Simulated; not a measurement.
# CaGe2O5 (C2/c): Ca_Ge (site 2), q = 0

One charge state (0) of a antisite in CaGe2O5 (C2/c), run in a cell of 64 host atoms with 1 Ge taken out and 1 Ca put in.

Main program and level: unnamed code; plane-wave PAW DFT, PBEsol; relaxation and single points of a defect supercell.

## Step 1: Set-up

The cell holds 64 atoms: 9 Ca, 15 Ge and 40 O. Its edges and angles: a = 11.179 Å, b = 7.403 Å, c = 10.975 Å, α = 72.0°, β = 61.0°, γ = 69.0°. It derives from CaGe2O5 (space group C2/c). Nearest the centre at fractional (0.783, 0.467, 0.533): Ca12 at 0.00 Å, O39 at 1.76 Å, O36 at 1.76 Å, O48 at 1.76 Å, O44 at 1.76 Å, Ca8 at 3.13 Å, O63 at 3.25 Å, O59 at 3.25 Å.

The host's dielectric constants go in as inputs: principal values (3.73, 3.96, 3.98) for the electrons alone, principal values (11.68, 12.05, 13.18) with the ions, computed on the host (DFPT, PBEsol).

The cell's shortest repeat is 7.4 Å.

## Step 2: Relaxation, PBEsol

Each atom starts 0.03 Å or so off its site in a random direction: a symmetric start keeps its symmetry, and would miss off-centre moves and Jahn–Teller distortions. Forces are taken at one point at (¼, ¼, ¼).

Input file q0.relax/input.yaml:

```yaml
crystal:
  lattice:
    - [-2.72254084, 8.79742595, 6.33810309]
    - [3.8389234, 0.0, 6.33011158]
    - [6.56146424, 8.79742595, -0.00799151]
  atoms:
    - { symbol: Ca, position: [0.03970575, 0.71029425, 0.28970575] }
    - { symbol: Ca, position: [0.03970575, 0.71029425, 0.78970575] }
    - { symbol: Ca, position: [0.53970575, 0.21029425, 0.28970575] }
    - { symbol: Ca, position: [0.53970575, 0.21029425, 0.78970575] }
    - { symbol: Ca, position: [0.46029425, 0.78970575, 0.21029425] }
    - { symbol: Ca, position: [0.46029425, 0.78970575, 0.71029425] }
    - { symbol: Ca, position: [0.96029425, 0.28970575, 0.21029425] }
    - { symbol: Ca, position: [0.96029425, 0.28970575, 0.71029425] }
    - { symbol: Ge, position: [0.28254757, 0.96745243, 0.03254757] }
    - { symbol: Ge, position: [0.28254757, 0.96745243, 0.53254757] }
    - { symbol: Ge, position: [0.78254757, 0.46745243, 0.03254757] }
    - { symbol: Ge, position: [0.78254757, 0.46745243, 0.53254757] }
    - { symbol: Ge, position: [0.21745243, 0.53254757, 0.46745243] }
    - { symbol: Ge, position: [0.21745243, 0.53254757, 0.96745243] }
    - { symbol: Ge, position: [0.71745243, 0.03254757, 0.46745243] }
    - { symbol: Ge, position: [0.71745243, 0.03254757, 0.96745243] }
    - { symbol: Ge, position: [0.0, 0.0, 0.0] }
    - { symbol: Ge, position: [0.0, 0.0, 0.5] }
    - { symbol: Ge, position: [0.5, 0.5, 0.0] }
    - { symbol: Ge, position: [0.5, 0.5, 0.5] }
    - { symbol: Ge, position: [0.25, 0.25, 0.25] }
    - { symbol: Ge, position: [0.25, 0.25, 0.75] }
    - { symbol: Ge, position: [0.75, 0.75, 0.25] }
    - { symbol: Ge, position: [0.75, 0.75, 0.75] }
    - { symbol: O, position: [0.40170381, 0.49695496, 0.39587137] }
    - { symbol: O, position: [0.40170381, 0.49695496, 0.89587137] }
    - { symbol: O, position: [0.90170381, 0.99695496, 0.39587137] }
    - { symbol: O, position: [0.90170381, 0.99695496, 0.89587137] }
    - { symbol: O, position: [0.14587137, 0.45546987, 0.15170381] }
    - { symbol: O, position: [0.14587137, 0.45546987, 0.65170381] }
    - { symbol: O, position: [0.64587137, 0.95546987, 0.15170381] }
    - { symbol: O, position: [0.64587137, 0.95546987, 0.65170381] }
    - { symbol: O, position: [0.09829619, 0.00304504, 0.10412863] }
    - { symbol: O, position: [0.09829619, 0.00304504, 0.60412863] }
    - { symbol: O, position: [0.59829619, 0.50304504, 0.10412863] }
    - { symbol: O, position: [0.59829619, 0.50304504, 0.60412863] }
    - { symbol: O, position: [0.35412863, 0.04453013, 0.34829619] }
    - { symbol: O, position: [0.35412863, 0.04453013, 0.84829619] }
    - { symbol: O, position: [0.85412863, 0.54453013, 0.34829619] }
    - { symbol: O, position: [0.85412863, 0.54453013, 0.84829619] }
    - { symbol: O, position: [0.35253087, 0.71884899, 0.08873145] }
    - { symbol: O, position: [0.35253087, 0.71884899, 0.58873145] }
    - { symbol: O, position: [0.85253087, 0.21884899, 0.08873145] }
    - { symbol: O, position: [0.85253087, 0.21884899, 0.58873145] }
    - { symbol: O, position: [0.33873145, 0.08988869, 0.10253087] }
    - { symbol: O, position: [0.33873145, 0.08988869, 0.60253087] }
    - { symbol: O, position: [0.83873145, 0.58988869, 0.10253087] }
    - { symbol: O, position: [0.83873145, 0.58988869, 0.60253087] }
    - { symbol: O, position: [0.41056497, 0.33943503, 0.16056497] }
    - { symbol: O, position: [0.41056497, 0.33943503, 0.66056497] }
    - { symbol: O, position: [0.91056497, 0.83943503, 0.16056497] }
    - { symbol: O, position: [0.91056497, 0.83943503, 0.66056497] }
    - { symbol: O, position: [0.08943503, 0.16056497, 0.33943503] }
    - { symbol: O, position: [0.08943503, 0.16056497, 0.83943503] }
    - { symbol: O, position: [0.58943503, 0.66056497, 0.33943503] }
    - { symbol: O, position: [0.58943503, 0.66056497, 0.83943503] }
    - { symbol: O, position: [0.16126855, 0.41011131, 0.39746913] }
    - { symbol: O, position: [0.16126855, 0.41011131, 0.89746913] }
    - { symbol: O, position: [0.66126855, 0.91011131, 0.39746913] }
    - { symbol: O, position: [0.66126855, 0.91011131, 0.89746913] }
    - { symbol: O, position: [0.14746913, 0.78115101, 0.41126855] }
    - { symbol: O, position: [0.14746913, 0.78115101, 0.91126855] }
    - { symbol: O, position: [0.64746913, 0.28115101, 0.41126855] }
    - { symbol: O, position: [0.64746913, 0.28115101, 0.91126855] }
  supercell: [1, 1, 1]
  defects: [{ substitution: { at: 11, symbol: Ca } }]
basis:
  ecutwfc: 420
  xc_grid: 2
hamiltonian:
  xc: pbesol
kpoints:
  mp_grid: { grid: [1, 1, 1], shift: [0.25, 0.25, 0.25] }
scf:
  occupations: { method: fixed }
  max_iter: 100
output:
  forces: true
  charged_corrections:
    epsilon: [[3.75, 0.0, 0.06], [0.0, 3.98, 0.0], [0.06, 0.0, 3.94]]
    static_epsilon: [[13.06, 0.0, -0.34], [0.0, 11.68, 0.0], [-0.34, 0.0, 12.17]]
relax:
  f_tol: 0.03
  max_steps: 80
  random_displacement: { amplitude: 0.03, seed: 3868 }
checkpoint:
  write: "../q0.relax.run"
  compress: false
  write_wavefunctions: true
  write_every: 100000
```

Run with:

```console
$ dft run input.yaml --threads 4 --pin off --max-ram 6594MiB --backend cpu --events-out ev --progress --plain --runs-dir out
```

Numbers of over 12 decimals in the logs are rounded to 6 here.

The log of the run:

```text
[... repeated set-up lines and file paths are left out, and long positions are rounded to six places ...]
Engine: dft, aarch64-unknown-linux-gnu
Pseudopotentials: kind: paw
Pseudopotential: Ca, paw, valence charge 10, recommended cutoff 420 eV (normal), Ca.paw
Pseudopotential: Ge, paw, valence charge 14, recommended cutoff 420 eV (normal), Ge.paw
Pseudopotential: O, paw, valence charge 6, recommended cutoff 420 eV (normal), O.paw
Functional definition: PBEsol
  exchange = pbesol_x
  correlation = pbesol_c
Crystal: 64 atoms, lattice volume = 731.338 Å³
Basis set: ecut = 420 eV, 14287 PW (Γ), exchange–correlation on 150×100×150 points (8 copies of the dense FFT grid, shifted against one another)
Bands: 334, of which v1, the nominal top of the filled ones, is band 270 counted from 1 (269 counted from 0)
Symmetry: 1 space group operations
k-points: 1
Non-local potential: Ca, projectors of the file, l = 0: 3, l = 1: 2, l = 2: 2
Non-local potential: Ge, projectors of the file, l = 0: 2, l = 1: 2, l = 2: 3, l = 3: 1
Non-local potential: O, projectors of the file, l = 0: 2, l = 1: 2, l = 2: 1
PAW form: soft (Blöchl's): semilocal exchange-correlation on the pseudo side does not see the compensation charge
PAW frozen core: Ca, regenerated for the run's functional, and the local potential with it (the file was generated under x = pbe(κ = 0.804, μ = 0.219515), c = pbe(β = 0.066725))
PAW frozen core: Ge, regenerated for the run's functional, and the local potential with it (the file was generated under x = pbe(κ = 0.804, μ = 0.219515), c = pbe(β = 0.066725))
PAW frozen core: O, regenerated for the run's functional, and the local potential with it (the file was generated under x = pbe(κ = 0.804, μ = 0.219515), c = pbe(β = 0.066725))
PAW one-centre angular grid: Ca, 110 points (default); XC on 64 Gauss nodes
PAW one-centre angular grid: Ge, 590 points (default); XC on 64 Gauss nodes
PAW one-centre angular grid: O, 110 points (default); XC on 64 Gauss nodes
Initial density: superposition of atomic densities (neutral atoms: chi_scale 0, normalization atom), corrected by the library's trained network
Initial wavefunctions: pseudopotential atomic-orbital guess
Functional: x = pbesol(κ = 0.804, μ = 0.123457), c = pbesol(β = 0.046)
SCF iter   1: F=—  HF=-102408.837423 eV  |F-HF|=—  |Δ(HF+E_count)|=         —  Δρ=2.27e-2  dr2=5.09e0  ethr=1.77e-3  ⟨swp⟩=5.0  Hψ=999  notcnv=0  defer=62
preconditioner: auto → Resta (q_TF=auto, 2.594 Å⁻¹)  ε∞=3.5  [insulator: Δε(μ)=0.353 eV  Ē_g=20.024 eV  n_scr=222 (ndim 8)  ℏωp=31.4 eV  f_vac=0.031  ε∞_Penn≈3.5]
SCF iter   2: F=—  HF=-102408.614933 eV  |F-HF|=—  |Δ(HF+E_count)|=   2.22e-1  Δρ=3.18e-2  dr2=9.44e0  ethr=9.42e-4  ⟨swp⟩=2.0  Hψ=485  notcnv=0  defer=62
SCF iter   3: F=—  HF=-102408.064115 eV  |F-HF|=—  |Δ(HF+E_count)|=   5.51e-1  Δρ=1.78e-2  dr2=3.16e0  ethr=9.42e-4  ⟨swp⟩=3.0  Hψ=486  notcnv=0  defer=62
SCF iter   4: F=—  HF=-102407.821341 eV  |F-HF|=—  |Δ(HF+E_count)|=   2.43e-1  Δρ=9.22e-3  dr2=8.42e-1  ethr=5.85e-4  ⟨swp⟩=2.0  Hψ=275  notcnv=0  defer=62
SCF iter   5: F=—  HF=-102407.950746 eV  |F-HF|=—  |Δ(HF+E_count)|=   1.29e-1  Δρ=1.97e-2  dr2=3.45e0  ethr=1.56e-4  ⟨swp⟩=3.0  Hψ=401  notcnv=0  defer=62  recentre
SCF iter   6: F=—  HF=-102407.777597 eV  |F-HF|=—  |Δ(HF+E_count)|=   1.73e-1  Δρ=8.65e-3  dr2=7.00e-1  ethr=1.56e-4  ⟨swp⟩=3.0  Hψ=486  notcnv=0  defer=62
SCF iter   7: F=—  HF=-102407.743663 eV  |F-HF|=—  |Δ(HF+E_count)|=   3.39e-2  Δρ=4.43e-3  dr2=1.74e-1  ethr=1.30e-4  ⟨swp⟩=2.0  Hψ=275  notcnv=0  defer=62
SCF iter   8: F=—  HF=-102407.743223 eV  |F-HF|=—  |Δ(HF+E_count)|=   4.41e-4  Δρ=5.83e-3  dr2=3.27e-1  ethr=3.23e-5  ⟨swp⟩=2.0  Hψ=276  notcnv=0  defer=62
SCF iter   9: F=—  HF=-102407.735473 eV  |F-HF|=—  |Δ(HF+E_count)|=   7.75e-3  Δρ=1.15e-3  dr2=1.04e-2  ethr=3.23e-5  ⟨swp⟩=2.0  Hψ=275  notcnv=0  defer=62
SCF iter  10: F=—  HF=-102407.737551 eV  |F-HF|=—  |Δ(HF+E_count)|=   2.08e-3  Δρ=2.57e-3  dr2=6.51e-2  ethr=1.93e-6  ⟨swp⟩=2.0  Hψ=459  notcnv=0  defer=62
SCF iter  11: F=—  HF=-102407.735508 eV  |F-HF|=—  |Δ(HF+E_count)|=   2.04e-3  Δρ=7.80e-4  dr2=6.33e-3  ethr=1.93e-6  ⟨swp⟩=2.0  Hψ=285  notcnv=0  defer=62
SCF iter  12: F=—  HF=-102407.735388 eV  |F-HF|=—  |Δ(HF+E_count)|=   1.20e-4  Δρ=4.91e-4  dr2=2.50e-3  ethr=1.17e-6  ⟨swp⟩=1.0  Hψ=274  notcnv=0  defer=62
SCF iter  13: F=—  HF=-102407.735338 eV  |F-HF|=—  |Δ(HF+E_count)|=   4.99e-5  Δρ=2.30e-4  dr2=5.05e-4  ethr=4.64e-7  ⟨swp⟩=1.0  Hψ=274  notcnv=0  defer=62
SCF iter  14: F=—  HF=-102407.735324 eV  |F-HF|=—  |Δ(HF+E_count)|=   1.36e-5  Δρ=5.88e-5  dr2=3.26e-5  ethr=9.36e-8  ⟨swp⟩=1.0  Hψ=274  notcnv=0  defer=62
SCF iter  15: F=-102407.735319 eV  HF=-102407.735325 eV  |F-HF|=6.53e-6  |Δ(HF+E_count)|=   1.09e-6  Δρ=3.19e-5  dr2=9.20e-6  ethr=4.17e-9  ⟨swp⟩=3.0  Hψ=790  notcnv=0
SCF 1 converged in 15 iterations: F = -102407.735319 eV  dr2 = 9.20e-6
  greatest PAW one-centre occupation: 0.999 electrons in one spin orbital (limit 2), on the Ge atom at site 19 (counted from 0), in its partial waves of l = 2
relax step   1: F+E_penalty+E_count = -102407.73531887 eV  Δ(F+E_penalty+E_count) = +0.000e0 eV  max|allowed force component| = 5.697e0 eV/Å  Δτ_max = 0.0000 Å  (15 SCF iters, dr2 threshold 2.25e-5 eV, accepted)
[... the SCF cycles and remarks between the steps are left out from here to the last step ...]
relax step   2: F+E_penalty+E_count = -102411.20630976 eV  Δ(F+E_penalty+E_count) = -3.471e0 eV  max|allowed force component| = 2.672e0 eV/Å  Δτ_max = 0.1959 Å  (13 SCF iters, dr2 threshold 1.00e-4 eV, accepted)
relax step   3: F+E_penalty+E_count = -102412.42961915 eV  Δ(F+E_penalty+E_count) = -1.223e0 eV  max|allowed force component| = 9.876e-1 eV/Å  Δτ_max = 0.2000 Å  (16 SCF iters, dr2 threshold 1.00e-4 eV, accepted)
relax step   4: F+E_penalty+E_count = -102412.59131414 eV  Δ(F+E_penalty+E_count) = -1.617e-1 eV  max|allowed force component| = 7.157e-1 eV/Å  Δτ_max = 0.2000 Å  (10 SCF iters, dr2 threshold 1.00e-4 eV, accepted)
relax step   5: F+E_penalty+E_count = -102412.77702396 eV  Δ(F+E_penalty+E_count) = -1.857e-1 eV  max|allowed force component| = 4.699e-1 eV/Å  Δτ_max = 0.0601 Å  (8 SCF iters, dr2 threshold 7.00e-5 eV, accepted)
relax step   6: F+E_penalty+E_count = -102412.89387731 eV  Δ(F+E_penalty+E_count) = -1.169e-1 eV  max|allowed force component| = 7.683e-1 eV/Å  Δτ_max = 0.1211 Å  (7 SCF iters, dr2 threshold 9.52e-5 eV, accepted)
relax step   7: F+E_penalty+E_count = -102412.94856661 eV  Δ(F+E_penalty+E_count) = -5.469e-2 eV  max|allowed force component| = 2.265e0 eV/Å  Δτ_max = 0.1982 Å  (7 SCF iters, dr2 threshold 1.00e-4 eV, accepted)
relax step   8: F+E_penalty+E_count = -102413.20428126 eV  Δ(F+E_penalty+E_count) = -2.557e-1 eV  max|allowed force component| = 1.376e0 eV/Å  Δτ_max = 0.2000 Å  (7 SCF iters, dr2 threshold 1.00e-4 eV, accepted)
relax step   9: F+E_penalty+E_count = -102413.39791925 eV  Δ(F+E_penalty+E_count) = -1.936e-1 eV  max|allowed force component| = 6.110e-1 eV/Å  Δτ_max = 0.1030 Å  (6 SCF iters, dr2 threshold 1.00e-4 eV, accepted)
relax step  10: F+E_penalty+E_count = -102413.28528873 eV  Δ(F+E_penalty+E_count) = +1.126e-1 eV  max|allowed force component| = 5.847e-1 eV/Å  Δτ_max = 0.2000 Å  (7 SCF iters, dr2 threshold 7.36e-5 eV, rejected (line search))
relax step  11: F+E_penalty+E_count = -102413.44841241 eV  Δ(F+E_penalty+E_count) = -5.049e-2 eV  max|allowed force component| = 3.544e-1 eV/Å  Δτ_max = 0.0626 Å  (9 SCF iters, accepted)
relax step  12: F+E_penalty+E_count = -102413.42796308 eV  Δ(F+E_penalty+E_count) = +2.045e-2 eV  max|allowed force component| = 2.249e-1 eV/Å  Δτ_max = 0.1000 Å  (6 SCF iters, dr2 threshold 2.47e-5 eV, rejected (line search))
relax step  13: F+E_penalty+E_count = -102413.45812378 eV  Δ(F+E_penalty+E_count) = -9.711e-3 eV  max|allowed force component| = 6.427e-2 eV/Å  Δτ_max = 0.0247 Å  (9 SCF iters, accepted)
relax step  14: F+E_penalty+E_count = -102413.45338953 eV  Δ(F+E_penalty+E_count) = +4.734e-3 eV  max|allowed force component| = 7.517e-2 eV/Å  Δτ_max = 0.0500 Å  (9 SCF iters, rejected (line search))
SCF iter   1: F=—  HF=-102413.474110 eV  |F-HF|=—  |Δ(HF+E_count)|=         —  Δρ=3.38e-3  dr2=5.20e-2  ethr=9.65e-5  ⟨swp⟩=5.0  Hψ=656  notcnv=0  defer=62
SCF iter   2: F=—  HF=-102413.461791 eV  |F-HF|=—  |Δ(HF+E_count)|=   1.23e-2  Δρ=1.64e-3  dr2=1.19e-2  ethr=9.63e-6  ⟨swp⟩=2.0  Hψ=545  notcnv=0  defer=62
SCF iter   3: F=—  HF=-102413.459162 eV  |F-HF|=—  |Δ(HF+E_count)|=   2.63e-3  Δρ=5.51e-4  dr2=1.85e-3  ethr=2.20e-6  ⟨swp⟩=2.0  Hψ=461  notcnv=0  defer=62
SCF iter   4: F=—  HF=-102413.458797 eV  |F-HF|=—  |Δ(HF+E_count)|=   3.65e-4  Δρ=1.74e-4  dr2=2.00e-4  ethr=3.43e-7  ⟨swp⟩=2.0  Hψ=415  notcnv=0  defer=62
SCF iter   5: F=—  HF=-102413.458802 eV  |F-HF|=—  |Δ(HF+E_count)|=   4.92e-6  Δρ=5.76e-5  dr2=1.90e-5  ethr=3.70e-8  ⟨swp⟩=2.0  Hψ=397  notcnv=0  defer=60
SCF iter   6: F=—  HF=-102413.459322 eV  |F-HF|=—  |Δ(HF+E_count)|=   5.20e-4  Δρ=3.62e-5  dr2=7.54e-6  ethr=3.51e-9  ⟨swp⟩=2.0  Hψ=544  notcnv=0  defer=60
SCF iter   7: F=—  HF=-102413.459322 eV  |F-HF|=—  |Δ(HF+E_count)|=   2.30e-7  Δρ=8.58e-6  dr2=4.40e-7  ethr=1.40e-9  ⟨swp⟩=2.0  Hψ=460  notcnv=0  defer=60
SCF iter   8: F=—  HF=-102413.459322 eV  |F-HF|=—  |Δ(HF+E_count)|=   1.57e-7  Δρ=4.21e-6  dr2=1.05e-7  ethr=1.85e-11  ⟨swp⟩=4.0  Hψ=999  notcnv=0
SCF iter   9: F=-102413.459322 eV  HF=-102413.459322 eV  |F-HF|=7.28e-10  |Δ(HF+E_count)|=   4.13e-8  Δρ=1.38e-6  dr2=1.22e-8  ethr=1.85e-11  ⟨swp⟩=4.0  Hψ=879  notcnv=0
SCF 15 converged in 9 iterations: F = -102413.459322 eV  dr2 = 1.22e-8
relax step  15: F+E_penalty+E_count = -102413.45932199 eV  Δ(F+E_penalty+E_count) = -1.198e-3 eV  max|allowed force component| = 2.032e-2 eV/Å  Δτ_max = 0.0110 Å  (9 SCF iters, accepted)
NSCF: frozen V_eff on 1 k-points
the band table was solved once a step of the walk had ended and its energy, with any forces and stress, was formed, with the checks that follow a solve (1352 applications of the Hamiltonian). They found nothing against the state; [...]
SCF converged after 9 iterations
Free energy (F): -102413.459322 eV
Harris-Foulkes:  -102413.459322 eV  (|F-HF|=7.28e-10)
Internal energy: -102413.459322 eV  (E = F + TS)
E sigma→0 (E₀):  -102413.459322 eV
Fermi energy:    7.947287 eV
--- Per-component energies (eV) ---
  E_band       = -3083.828141
  E_kinetic    = 11229.215955
  E_local      = -55631.435606  (includes V_loc(G=0)·N_el)
  E_nonlocal   = 8927.652827
  E_hartree    = 22764.615299
  E_xc         = -5266.543124
  E_vxc        = -6256.693318  (∫ρ·V_xc dr)
  E_paw        = -43418.965688  (= ΣΔE_a)
  E_vpaw       = -6881.898264  (= ΣTr[D̂ρ^β])
  E_aug_tail   = 0.102199  (compensation charges beyond the density's cutoff)
  E_ewald      = -41034.350893
  E_core_change = 16.249709  (= ΣΔE_core)
  E_smearing   = -0.000000  (= −TS)
  E_closure    = 0.000000  (closes the sum)
  Σ components = -102413.459322   (vs F -102413.459322, Δ=0.00e0)
--- Forces (eV/Å), atoms counted from 1 ---
  atom   1  Ca     0.01303065    -0.00241538     0.00501479
  atom   2  Ca     0.00973105    -0.00574958     0.00348770
  [... 5 atoms left out ...]
  atom   8  Ca    -0.00760207     0.00493152    -0.00659964
  [... 3 atoms left out ...]
  atom  12  Ca    -0.00006823    -0.02031892    -0.01265549
  [... 7 atoms left out ...]
  atom  20  Ge    -0.00264254     0.00562079     0.00300491
  [... 2 atoms left out ...]
  atom  23  Ge    -0.00366597     0.00315898    -0.00596188
  [... 12 atoms left out ...]
  atom  36  O      0.00139141     0.00077188     0.00369156
  [... 2 atoms left out ...]
  atom  39  O      0.00225727     0.01535374    -0.00742301
  [... 4 atoms left out ...]
  atom  44  O     -0.00127320     0.00532869     0.00881810
  [... 3 atoms left out ...]
  atom  48  O      0.00984849     0.01398227     0.00110674
  [... 10 atoms left out ...]
  atom  59  O     -0.00535305    -0.00533131    -0.00607255
  [... 3 atoms left out ...]
  atom  63  O      0.00478488    -0.00354852     0.00288924
  [... 1 atom left out ...]
  max |Σ_I F_I| component: 6.02e-5 eV/Å
--- Band table (eV) ---
  k-point 0: bands = ["-30.1135", "-29.9023", "-29.6819", "-29.6377", [... 326 left out ...] "16.7328", "16.7886", "16.8166", "16.8948"]
--- Relaxed structure (15 steps of the walk, 12 accepted, 0 SCFs on fresh bases) ---
  F+E_penalty+E_count = -102413.45932199 eV   max|allowed force component| = 2.032e-2 eV/Å
  atoms:
    - { symbol: Ca, position: [0.036931, 0.712002, 0.287140] }
    - { symbol: Ca, position: [0.045096, 0.700451, 0.790711] }
    [... 5 atoms left out ...]
    - { symbol: Ca, position: [0.966467, 0.276966, 0.712924] }
    [... 3 atoms left out ...]
    - { symbol: Ca, position: [0.782435, 0.495194, 0.552199] }
    [... 7 atoms left out ...]
    - { symbol: Ge, position: [0.499185, 0.500443, 0.501234] }
    [... 2 atoms left out ...]
    - { symbol: Ge, position: [0.753199, 0.742245, 0.252710] }
    [... 12 atoms left out ...]
    - { symbol: O, position: [0.574806, 0.508997, 0.611072] }
    [... 2 atoms left out ...]
    - { symbol: O, position: [0.860743, 0.552119, 0.332651] }
    [... 4 atoms left out ...]
    - { symbol: O, position: [0.859031, 0.180910, 0.606337] }
    [... 3 atoms left out ...]
    - { symbol: O, position: [0.905474, 0.642014, 0.584132] }
    [... 10 atoms left out ...]
    - { symbol: O, position: [0.662579, 0.902516, 0.404893] }
    [... 3 atoms left out ...]
    - { symbol: O, position: [0.645954, 0.278588, 0.411046] }
    [... 1 atom left out ...]
```

The job ended after 2.8 min (4 threads of Arm Neoverse V2, shared host; peak memory 1.6 GiB; 11 min of CPU time).

Relaxation path:

| step | energy less that of the first step (eV) | largest force component (eV/Å) |
| --- | --- | --- |
| 1 | 0.0000 | 5.6971 |
| 2 | -3.4710 | 2.6720 |
| 3 | -4.6943 | 0.9876 |
| 4 | -4.8560 | 0.7157 |
| 5 | -5.0417 | 0.4699 |
| 6 | -5.1586 | 0.7683 |
| 7 | -5.2132 | 2.2653 |
| 8 | -5.4690 | 1.3765 |
| 9 | -5.6626 | 0.6110 |
| 10 | -5.5500 | 0.5847 |
| 11 | -5.7131 | 0.3544 |
| 12 | -5.6926 | 0.2249 |
| 13 | -5.7228 | 0.0643 |
| 14 | -5.7181 | 0.0752 |
| 15 | -5.7240 | 0.0203 |

Relaxation steps 10, 12, 14 were tried and not accepted.

The atoms that moved most (Å, from the sites as typed, ahead of the random displacement, the mean shift of all atoms taken out):

| atom | dx | dy | dz | length |
| --- | --- | --- | --- | --- |
| O48 | -0.099 | 0.426 | 0.753 | 0.871 |
| O52 | -0.317 | -0.154 | -0.272 | 0.445 |
| Ca12 | 0.239 | 0.173 | 0.175 | 0.343 |
| O44 | -0.044 | 0.213 | -0.199 | 0.295 |
| Ge24 | 0.276 | 0.048 | -0.041 | 0.283 |
| O36 | 0.136 | -0.145 | -0.111 | 0.227 |
| O42 | 0.016 | -0.113 | -0.132 | 0.175 |
| O56 | -0.145 | -0.049 | -0.052 | 0.161 |

The largest force component ends at 0.0203 eV/Å, within the tolerance of 0.03 eV/Å. The energy fell by 5.72 eV, counted from the randomly displaced start.

Neighbours of Ca12 at the end:

| atom | distance (Å) |
| --- | --- |
| O36 | 2.057 |
| O39 | 2.083 |
| O44 | 2.170 |
| O48 | 2.230 |
| O56 | 3.009 |
| Ca8 | 3.054 |
| O59 | 3.113 |
| Ge24 | 3.327 |
| Ge23 | 3.339 |

Among the atoms that came to bonding distance: O48–O52 1.48 Å (from 2.60).

(Continued in part 2 of 2.)

[Logs are printed without paths, hosts, clocks, repeated set-up lines and the standing remarks that a program may print on its own settings, such as how far it seeks lower states.]

[Hosts, paths, dates, database ids (printed as entryN), source tags and the programs' standing remarks are cut or masked in the printed files.]

[A defect's name tells the site on which it was built; relaxed atoms can leave that site.]

[For some hosts the program warned that the k-mesh of the response run may be too coarse for force constants and the static dielectric constant; such warnings are not shown here.]
